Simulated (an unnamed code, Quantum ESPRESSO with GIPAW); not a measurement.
# Li3AlF6: which site gives which 7Li line?

The values are calculated: DFT, PBEsol, plane-wave PAW (pslibrary 1.0.0 recipes), scalar-relativistic, GIPAW shieldings (Quantum ESPRESSO with GIPAW, a patched development version). To turn shieldings into shifts, lines fitted to measured solids are used. 7Li: δ = (87.45 − σ), zero at aqueous Li+, fitted to 8 measured values, from Li2CO3, Li2O, Li2S, Li2Si2O5, LiBr, LiCl, LiF and LiPF6, with a scatter of 0.96 ppm r.m.s., with σ taken with the shape term of a sphere (7.1 ppm here). Kinds of site that fitted badly were split off after the misses were seen, so the scatter is that of the points kept. Spans are on the shift scale.

```xyz
10
Lattice="0.0000 3.6844 3.6844 3.6844 0.0000 3.6844 3.6844 3.6844 0.0000" Properties=species:S:1:pos:R:3 pbc="T T T"
Al    0.0000    0.0000    0.0000
F     1.7876    3.6844    3.6844
F     3.6844    5.5813    3.6844
F     3.6844    1.7876    3.6844
F     3.6844    3.6844    5.5813
F     5.5813    3.6844    3.6844
F     3.6844    3.6844    1.7876
Li    3.6844    3.6844    3.6844
Li    5.5266    5.5266    5.5266
Li    1.8422    1.8422    1.8422
```

The cell is a computed entry of the Materials Project; it need not be the form that is stable at ambient conditions. The coordinates shown are those after relaxation (atoms relaxed).

The Li sites:

```tsv
site	atom no.	atoms in cell	site symmetry	surroundings	bonds (Å)
Li(1)	8	1	m-3m	LiF6	1.897
Li(2)	9	2	-43m	LiF12	2.606
```

The lines, in order of position:

```tsv
line	δ_iso (ppm)	relative area	span (ppm)	skew
A	-0.98	1	0.00	-
B	-4.09	2	0.00	-
```

Simulated spectrum: 7Li fast MAS, 14.1 T (233.3 MHz), lines broadened by 0.5 ppm; rigid lattice, with dipolar and J couplings and satellite transitions left out.

```tsv
δ (ppm)	intensity
1.14	0.00
0.91	0.00
0.68	0.00
0.46	0.00
0.24	0.00
0.02	0.01
-0.21	0.01
-0.42	0.03
-0.65	0.15
-0.88	0.44
-0.98	0.50
-1.09	0.44
-1.32	0.16
-1.54	0.03
-1.77	0.01
-1.98	0.01
-2.21	0.01
-2.44	0.01
-2.65	0.01
-2.88	0.01
-3.11	0.02
-3.32	0.02
-3.54	0.07
-3.77	0.35
-4.00	0.91
-4.09	1.00
-4.21	0.83
-4.44	0.27
-4.67	0.05
-4.88	0.02
-5.11	0.01
-5.33	0.01
-5.54	0.01
-5.77	0.00
-6.00	0.00
-6.21	0.00
```

Most prominent maxima (ppm: height): -0.98: 0.50, -4.09: 1.00.

Q: Assign the lines to the sites.

By the calculation: A is Li(1) (LiF6); B is Li(2) (LiF12). The areas settle A and B, whose multiplicities are unique. Shielding rises with the number of neighbours over these sites, the usual order.

Measured cost of this study's runs, whether or not they are used above (PBEsol, Li3AlF6, 10 atoms, k-mesh 3×3×3, cutoff 55 Ry), all on 4 MPI ranks of Arm Neoverse V1, shared host:

| program | run | wall time |
| --- | --- | --- |
| Quantum ESPRESSO's pw.x | SCF | 14 s |
| Quantum ESPRESSO's gipaw.x | NMR shieldings | 88 s |

Each time is that of one step. Some steps read the files of earlier runs, which need not all be listed here.

[Banner, clock, file and message-heading lines were taken out of the pw.x and gipaw.x logs.]

[Logs are printed without paths, hosts, clocks, repeated set-up lines and the standing remarks that a program may print on its own settings, such as how far it seeks lower states.]

[Hosts, paths, dates, database ids (printed as entryN), source tags and the programs' standing remarks are cut or masked in the printed files.]

[This study's Quantum ESPRESSO runs used a patched development version (8.0dev).]
